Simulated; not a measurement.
# Formation energy and levels of the substitutional impurity Sc_Sn in SnO2 (P4_2/mnm)

Wanted: the transition levels of a substitutional impurity in SnO2 (P4_2/mnm), from a cell of 72 host atoms with 1 Sn taken out and 1 Sc put in.

Program: an electronic-structure code. Level of theory: place-levels on r2SCAN runs: charge-transition levels and formation energies with image-charge correction and potential alignment at the atomic sites; PAW set soft_1. Results are calculated unless marked as measured.

**Measured values to reproduce.**

For SnO2, rutile (undoped SnO2, literature value), “Effect of Cu F Co-doping on the Properties of AgSnO2 Contact” (2019, pmc:6679235) quotes earlier work: band gap (band gap of intrinsic SnO2, quoted experimental value) 3.6 eV [Literature value cited in passing in the theory part; measurement method, temperature and …].

This is a report of a sequence of runs, with most program output left out.

### Step 1. The starting structure

The cell holds 72 atoms: 23 Sn, 48 O and 1 Sc. Cell: a = 9.516 Å, b = 9.516 Å, c = 9.602 Å, α = 90.0°, β = 90.0°, γ = 90.0°. It derives from SnO2 (space group P4_2/mnm). Nearest the centre at fractional (0.500, 0.500, 0.667): Sc68 at 0.00 Å, O71 at 2.06 Å, O18 at 2.06 Å, O28 at 2.07 Å, O45 at 2.07 Å, O34 at 2.07 Å, O51 at 2.07 Å, Sn62 at 3.20 Å.

Screening for the image-charge correction: ε∞ = (4.60, 4.60, 4.91), ε0 = (13.48, 13.48, 10.42), from a response run on this crystal (DFPT, PBEsol) at that run's own cell.

The cell's shortest repeat is 9.5 Å.

### Step 2. What was run first

A transition level is the Fermi level at which two charge states cost the same, so each charge needs its own total energy, at its own relaxed structure.

Random displacements of about 0.05 Å break the site symmetry at the start, so that the relaxation can reach a distorted minimum if there is one. Forces are taken at one point at (¼, ¼, ¼). The cell holds 2 electrons more than the neutral one, with a uniform background that keeps it neutral on the whole. The electron count is odd, so at least one spin is unpaired; this run locks the moment at 1 μB.

The sampling was tested on the host first: at the k-points planned (1x1x1 shifted 0.25 0.25 0.25) its energy lies 0.000 eV an atom from the dense-mesh value, under the bound of 0.02 eV set for this test; that bounds the host's error, not the defect's.

One state's input; the others differ in charge, spin, start and seed, and in occupations where the table says so.

Contents of qm2_M1.relax/input.yaml:

```yaml
crystal:
  lattice:
    - [9.51550307, 0.0, 0.0]
    - [0.0, 9.51550307, 0.0]
    - [0.0, 0.0, 9.60204439]
  atoms:
    - { symbol: Sn, position: [0.25, 0.25, 0.16666667] }
    - { symbol: Sn, position: [0.0, 0.0, 0.0] }
[... 4 atom lines left out ...]
    - { symbol: Sn, position: [0.25, 0.25, 0.5] }
[... 5 atom lines left out ...]
    - { symbol: Sn, position: [0.25, 0.25, 0.83333333] }
[... 4 atom lines left out ...]
    - { symbol: O, position: [0.34702862, 0.34702862, 0.66666667] }
[... 6 atom lines left out ...]
    - { symbol: Sn, position: [0.25, 0.75, 0.5] }
[... 2 atom lines left out ...]
    - { symbol: O, position: [0.40297138, 0.59702862, 0.5] }
[... 2 atom lines left out ...]
    - { symbol: Sn, position: [0.25, 0.75, 0.83333333] }
[... 2 atom lines left out ...]
    - { symbol: O, position: [0.40297138, 0.59702862, 0.83333333] }
    - { symbol: O, position: [0.15297138, 0.65297138, 0.66666667] }
    - { symbol: O, position: [0.34702862, 0.84702862, 0.66666667] }
[... 6 atom lines left out ...]
    - { symbol: Sn, position: [0.75, 0.25, 0.5] }
[... 1 atom line left out ...]
    - { symbol: O, position: [0.59702862, 0.40297138, 0.5] }
[... 3 atom lines left out ...]
    - { symbol: Sn, position: [0.75, 0.25, 0.83333333] }
[... 1 atom line left out ...]
    - { symbol: O, position: [0.59702862, 0.40297138, 0.83333333] }
[... 1 atom line left out ...]
    - { symbol: O, position: [0.65297138, 0.15297138, 0.66666667] }
    - { symbol: O, position: [0.84702862, 0.34702862, 0.66666667] }
[... 1 atom line left out ...]
    - { symbol: Sn, position: [0.5, 0.5, 0.0] }
[... 4 atom lines left out ...]
    - { symbol: Sn, position: [0.75, 0.75, 0.5] }
    - { symbol: Sn, position: [0.5, 0.5, 0.33333333] }
[... 5 atom lines left out ...]
    - { symbol: Sc, position: [0.5, 0.5, 0.66666667], spin: 1.0 }
[... 2 atom lines left out ...]
    - { symbol: O, position: [0.65297138, 0.65297138, 0.66666667] }
    - { symbol: O, position: [0.84702862, 0.84702862, 0.66666667] }
  host:
    repeats: [2, 2, 3]
    atoms:
      - { symbol: Sn, position: [0.5, 0.5, 0.5] }
      - { symbol: Sn, position: [0.0, 0.0, 0.0] }
      - { symbol: O, position: [0.19405723, 0.80594277, 0.5] }
      - { symbol: O, position: [0.80594277, 0.19405723, 0.5] }
      - { symbol: O, position: [0.30594277, 0.30594277, 0.0] }
      - { symbol: O, position: [0.69405723, 0.69405723, 0.0] }
total_charge: -2
basis:
  ecutwfc: 500
  xc_grid: 2
hamiltonian:
  xc: r2scan
  pseudopotentials: { kind: paw, paw: { folder: soft_1 } }
kpoints:
  mp_grid: { grid: [1, 1, 1], shift: [0.25, 0.25, 0.25] }
magnetization:
  spin_polarized: true
  initial_magnetization: 1
  spin_locking: { lock_magnetization: hard }
scf:
  occupations: { method: fixed }
  max_iter: 100
output:
  forces: true
  charged_corrections:
    epsilon: [4.6, 4.6, 4.91]
    static_epsilon: [13.48, 13.48, 10.42]
    defect_position: [0.5, 0.5, 0.666667]
relax:
  f_tol: 0.02
  max_steps: 80
  random_displacement: { amplitude: 0.05, seed: 7540 }
checkpoint:
  write: "../qm2_M1.relax.run"
  compress: false
  write_wavefunctions: true
  write_every: 100000
```

Launch:

```console
> dft run input.yaml --threads 4 --pin off --max-ram 15073MiB --backend cpu --events-out ev --progress --plain --runs-dir out
```

The relaxed structure is kept and the sampling changed to a 2×2×2 shifted mesh.

The run of this state that the levels use, under r2SCAN:

Contents of qm2_M1.point/input.yaml:

```yaml
crystal:
  checkpoint: "../qm2_M1.relax.run"
  host: checkpoint
total_charge: -2
basis:
  ecutwfc: 500
  xc_grid: 2
hamiltonian:
  xc: r2scan
  pseudopotentials: { kind: paw, paw: { folder: soft_1 } }
kpoints:
  mp_grid: { grid: [2, 2, 2], shift: [0.5, 0.5, 0.5] }
magnetization:
  spin_polarized: true
  initial_magnetization: 1
  spin_locking: { lock_magnetization: hard }
scf:
  occupations: { method: fermi_dirac, width: 0.01 }
  max_iter: 100
output:
  forces: true
  eigenvalues: true
  charged_corrections:
    epsilon: [4.6, 4.6, 4.91]
    static_epsilon: [13.48, 13.48, 10.42]
    defect_position: [0.5, 0.5, 0.666667]
  eigenstates: { localisation: true }
  populations: true
  efg: {}
  band_densities: [{ bands: [v1, v1] }, { bands: [c1, c1] }]
  write_density: true
  write_potential: true
  volumetric_format: npy
  elf: true
checkpoint:
  read: "../qm2_M1.relax.run"
  write: "../qm2_M1.point.run"
  compress: false
  write_wavefunctions: false
  write_every: 100000
```

Relaxations under r2SCAN at one point at (¼, ¼, ¼); times on 4 threads of Arm Neoverse V1, shared host:

| charge | moment (μB) | occupations | outcome | steps | largest displacement against the far atoms (Å) | time |
| --- | --- | --- | --- | --- | --- | --- |
| −2 | 1 | fixed | converged | 4 | 0.04 | 5.4 min |
| −1 | 0 | fixed | converged | 4 | 0.04 | 2.8 min |

Single points under r2SCAN at a 2×2×2 shifted mesh; times on 4 threads of Arm Neoverse V1, shared host:

| charge | moment (μB) | occupations | outcome | time |
| --- | --- | --- | --- | --- |
| −2 | 1 | fermi-dirac | converged | 8.2 min |
| −1 | 0 | fermi-dirac | converged | 2.8 min |

Distances (Å) from Sc68 to the nearest atoms after relaxation with r2SCAN:

| charge | moment (μB) | 1. | 2. | 3. | 4. | 5. | 6. |
| --- | --- | --- | --- | --- | --- | --- | --- |
| −2 | 1 | O 2.09 | O 2.09 | O 2.10 | O 2.10 | O 2.10 | O 2.10 |
| −1 | 0 | O 2.09 | O 2.09 | O 2.10 | O 2.10 | O 2.10 | O 2.10 |

### Step 3. Placing the levels, r2SCAN

A charged cell interacts with its images and the background, and its potential has another zero than the host's. place-levels removes the first by a point-charge model, screened by the static dielectric constant since the ions have relaxed around the charge, and the second by comparing potentials at atoms far from the defect.

The host is a run of the defect-free crystal in the same cutoffs, grids and k-points, so that basis and sampling errors cancel in part in the differences. The host is run in a cell of 6 atoms on a matching mesh. Its band edges are searched through the zone by a band path, so the gap is smaller than, or equal to, that on the mesh. Chemical potentials are energies per atom of Sn (alpha-Sn (diamond)) and Sc (hcp), run with the same functional and cutoff.

Contents of levels.point.yaml:

```yaml
host:
  run: host.point.run
states: [qm2_M1.point.run, qm1.point.run]
geometry_from:
  qm2_M1.point.run: qm2_M1.relax.run
  qm1.point.run: qm1.relax.run
  host.point.run: host.relax.run
chemical_potentials:
  Sn:
    energy: -6038.703821
    dataset: <sha256 of the dataset>
  Sc:
    energy: -2140.560492
    dataset: <sha256 of the dataset>
epsilon: [4.6, 4.6, 4.91]
static_epsilon: [13.48, 13.48, 10.42]
vertical:
  - { from: qm2_M1.point.run, to: qm2_M1.point_neutral.run }
  - { from: qm1.point.run, to: qm1.point_neutral.run }
```

Launch:

```console
> dft place-levels levels.point.yaml -- --threads 4 --pin off --max-ram 15073MiB
```

The job ended after 0.36 s (4 threads of Arm Neoverse V1, shared host).

Levels between the charges placed, in eV above the valence top:

|  | gap (eV) | (−1/−2) |
| --- | --- | --- |
| r2SCAN | 1.80 | 1.81 |

Corrections by state:

| charge | moment (μB) | image terms and alignment (eV) | band filling (eV) | ε used | over the lowest of its charge, as the program ranks them, band filling apart (eV) |
| --- | --- | --- | --- | --- | --- |
| −1 | 0.0 | 0.247 | - | principal values (10.42, 13.48, 13.48) | 0.000 |
| −2 | 1.0 | 0.650 | -1.452 | principal values (10.42, 13.48, 13.48) | 0.000 |

The charged structures listed were also run neutral, and place-levels reads from each pair, by the potential or the spins, how wide the charge is by which they differ; that can be the carrier of either run.

| charge | rms radius (Å) | spread where it is widest against the cell (Å) | wide from (Å) | reading |
| --- | --- | --- | --- | --- |
| −1 | 5.2 | 3.05 | 1.66 | wide |
| −2 | 6.4 | 3.69 | 1.65 | wide |

The neutral runs of these pairs need not share the spin of the lowest neutral state, and very wide values only mean spread over the cell.

From the program's caveats on the states, each cut to its opening words:

- charge −1: it parts from the run at its places by a charge that spreads by about 3 Å along one vector (1.7 Å or more is wide), by its potential at epsilon [4.6, 4.6, [...]
- charge −2 (1 μB): it parts from the run at its places by a charge that spreads by about 3.7 Å along one vector (1.6 Å or more is wide), by its potential at epsilon [4.6, 4.6, [...]
- charge −2 (1 μB): a band-filling correction moves a carrier to the host's band edge, which changes its energy by -1.452 eV
- charge −2 (1 μB): flagged: stability check not made

The host's formation energy from the elements is -1.867 eV per atom; it sets how far the chemical potentials can move.

Formation energies (eV), O-rich (Δμ(O) = 0.00 eV, Δμ(Sn) = -5.60 eV, Δμ(Sc) = 0.00 eV):

| charge | Fermi level at the valence top | at the conduction bottom |
| --- | --- | --- |
| −1 | -8.21 | -10.00 |
| −2 | -6.40 | -9.99 |

Formation energies (eV), Sn-rich (Δμ(Sn) = 0.00 eV, Δμ(O) = -2.80 eV, Δμ(Sc) = 0.00 eV):

| charge | Fermi level at the valence top | at the conduction bottom |
| --- | --- | --- |
| −1 | -2.61 | -4.40 |
| −2 | -0.79 | -4.38 |

### Step 4. The same at the relaxations' own k-points

The relaxations' own energies give the levels at their sampling, for comparison.

Contents of levels.relax_mesh.yaml:

```yaml
host:
  run: host.relax.run
states: [qm2_M1.relax.run, qm1.relax.run]
chemical_potentials:
  Sn:
    energy: -6038.703821
    dataset: <sha256 of the dataset>
  Sc:
    energy: -2140.560492
    dataset: <sha256 of the dataset>
```

Launch:

```console
> dft place-levels levels.relax_mesh.yaml -- --threads 4 --pin off --max-ram 15073MiB
```

Run time: 0.11 s. Hardware: 4 threads.

Levels between neighbouring charges, in eV above the valence top:

|  | gap (eV) | (−1/−2) |
| --- | --- | --- |
| one point at (¼, ¼, ¼) | 1.80 | 1.81 |
| a 2×2×2 shifted mesh | 1.80 | 1.81 |

Going from one point at (¼, ¼, ¼) to a 2×2×2 shifted mesh moves formation energies against the elements by up to 0.00 eV; band-filling terms, which differ between samplings, are in these energies.

### Step 5. Summary of results

| Quantity | Value |
| --- | --- |
| gap of the host | 1.80 eV (r2SCAN) |
| level (minus 1/minus 2) | 1.81 eV above the valence top, past the conduction bottom (3.26 eV above the valence top without the band-filling term) |
| lowest of the charges placed, just above the valence top (0.02 eV) | −1 |
| lowest of the charges placed, just below the conduction bottom (0.02 eV) | −1 |
| lowest formation energy at mid-gap of the charges run, O-rich | -9.10 eV |
| lowest formation energy at mid-gap of the charges run, Sn-rich | -3.50 eV |

In words: Of the charges placed (−2 and −1), −1 is the lowest from 0.02 eV above the valence top to 0.02 eV below the conduction bottom, a gap of 1.80 eV. Charges above −1 were not placed, so these runs say nothing of levels that involve them. States placed: −1 at 0 μB; −2 at 1 μB. Other spin states or structures, where not listed, weren't placed. The program finds carriers beyond a band edge of the host and adds a band-filling term at charge −2 (-1.45 eV); steps to such a charge show no bound level, and a defect level inside a band would be read the same way. Sc is taken at its element; compounds, which aren't counted here, bound the chemical potentials and would shift these formation energies. The lowest formation energy (O-rich and Sn-rich) is negative across the gap: either these chemical potentials lie beyond what competing compounds allow, or the charged defect would drive the Fermi level out of the gap. Going from one point at (¼, ¼, ¼) to a 2×2×2 shifted mesh moves formation energies against the elements by up to 0.00 eV; band-filling terms, which differ between samplings, are in these energies. What this leaves open: r2SCAN makes the gap too small and tends to spread out bound carriers; where a gas molecule sets a chemical potential or the host's formation energy, its binding is uncorrected; spin–orbit coupling, which can matter with heavy atoms, is left out.

Calculation against experiment:

| quantity | measured | r2SCAN |
| --- | --- | --- |
| band gap (least gap of the host) (eV) | 3.6 | 1.80 (-1.80 eV) |

Measured values from pmc:6679235 (2019).

How well it matches: The band gap is off by -1.80 eV. Local and semilocal functionals usually give gaps below the measured ones. Spin-orbit coupling, left out here, can change the gap with such heavy elements. Zero-point and thermal motion shift the measured gap.

[Logs are printed without paths, hosts, clocks, repeated set-up lines and the standing remarks that a program may print on its own settings, such as how far it seeks lower states.]

[Hosts, paths, dates, database ids (printed as entryN), source tags and the programs' standing remarks are cut or masked in the printed files.]

[Where a table of states has a column of steps, it counts the stored structures, which are thinned; the runs took as many ionic steps or more.]

[A defect's name tells the site on which it was built; relaxed atoms can leave that site.]

[For some hosts the program warned that the k-mesh of the response run may be too coarse for force constants and the static dielectric constant; such warnings are not shown here.]
